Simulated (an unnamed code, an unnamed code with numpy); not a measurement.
## AcClO: gap against V/V0, fitted and tested on a withheld row

The database entry behind the starting cell is an old determination (1949), so it need not match the best structure at ambient conditions.

System: AcClO, 2 Ac, 2 Cl and 2 O in the cell, space group P4/nmm. Cell as run: a = 4.250, b = 4.250, c = 7.080 Å, angles 90.0, 90.0, 90.0°, 6 atoms. From the study “AcClO: band edges against volume”.

Method: DFT LDA, scalar-relativistic, plane waves, PAW (unnamed code). Settings shared by all rows: cutoff 590 eV, 6×6×4 k-mesh, Gaussian occupations. A parabola through the 3 points from -4.0 to -0.3 GPa with the conduction minimum at Γ gives a gap of 4.01 eV and a slope of -56 meV/GPa at zero pressure. Semilocal functionals usually give gaps that are too small, and light masses that are too light along with them. Spin–orbit coupling is left out, which can shift and split bands of the heavier elements.

Results; the value marked ? is withheld:

```
 V/V0  gap (eV)
 0.95    4.0319
0.975    4.1651
    1         ?
1.025    4.3966
 1.05    4.4762
```

Choose a law, fit it, and give the withheld gap (V/V0 = 1).

**Law.** While the same band edges bound the gap, it moves smoothly with the deformation; a parabola in u = ln(V/1) holds the slope and its change. In symbols, E_g = c0 + c1 u + c2 u², with gap in eV.

**Fit.** Least squares on 4 rows gives c0 = 4.28959, c1 = 4.45188 and c2 = -11.9165.

| V/V0 | u | computed | fit | computed − fit |
| --- | --- | --- | --- | --- |
| 0.95 | -0.051293 | 4.0319 | 4.02989 | 0.00201 |
| 0.975 | -0.025318 | 4.1651 | 4.16924 | -0.00414 |
| 1.025 | 0.024693 | 4.3966 | 4.39225 | 0.00435 |
| 1.05 | 0.04879 | 4.4762 | 4.47843 | -0.00223 |

The slope at u = 0 is 4.45 eV per unit of ln V, the volume deformation potential of the gap.

**Prediction.** At V/V0 = 1, u = 0, so the law predicts 4.28959 eV. The computed value is 4.3147 eV, 0.02511 above the prediction (0.6 % of it). The row lies between fitted rows, so this is an interpolation.

So the prediction fails: the law follows the fitted rows but not this one.

Wall times in the study that this comes from, which may hold more runs than are used here (unnamed code, LDA, AcClO, 6 atoms, cutoff 590 eV), all on 4 threads of AMD EPYC 9R45 (Zen 5), shared host:

| run | k-mesh | dense mesh | runs | wall time |
| --- | --- | --- | --- | --- |
| SCF | 4×4×4 | – | 1 | 1.3 s |
| relaxation of atoms | 6×6×4 | – | 1 | 8.2 s |
| SCF, dense-mesh levels and bands, from a saved state | 6×6×4 | 10×10×6 | 1 | 5.4 s |
| SCF and states at listed k-points, from a saved state | 6×6×4 | – | 15 | 1.7 to 6.1 s each |
| cell relaxation | 6×6×4 | – | 4 | 9.6 to 13 s each |
| SCF, dense-mesh levels and bands, from a saved state | 6×6×4 | 8×8×6 | 4 | 4.2 to 4.8 s each |

Each time is that of one step. Some steps read the files of earlier runs, which need not all be listed here.

[Launcher and loader lines and one remark on files are left out of these logs.]

[Logs are printed without paths, hosts, clocks, repeated set-up lines and the standing remarks that a program may print on its own settings, such as how far it seeks lower states.]

[Hosts, paths, dates, database ids (printed as entryN), source tags and the programs' standing remarks are cut or masked in the printed files.]
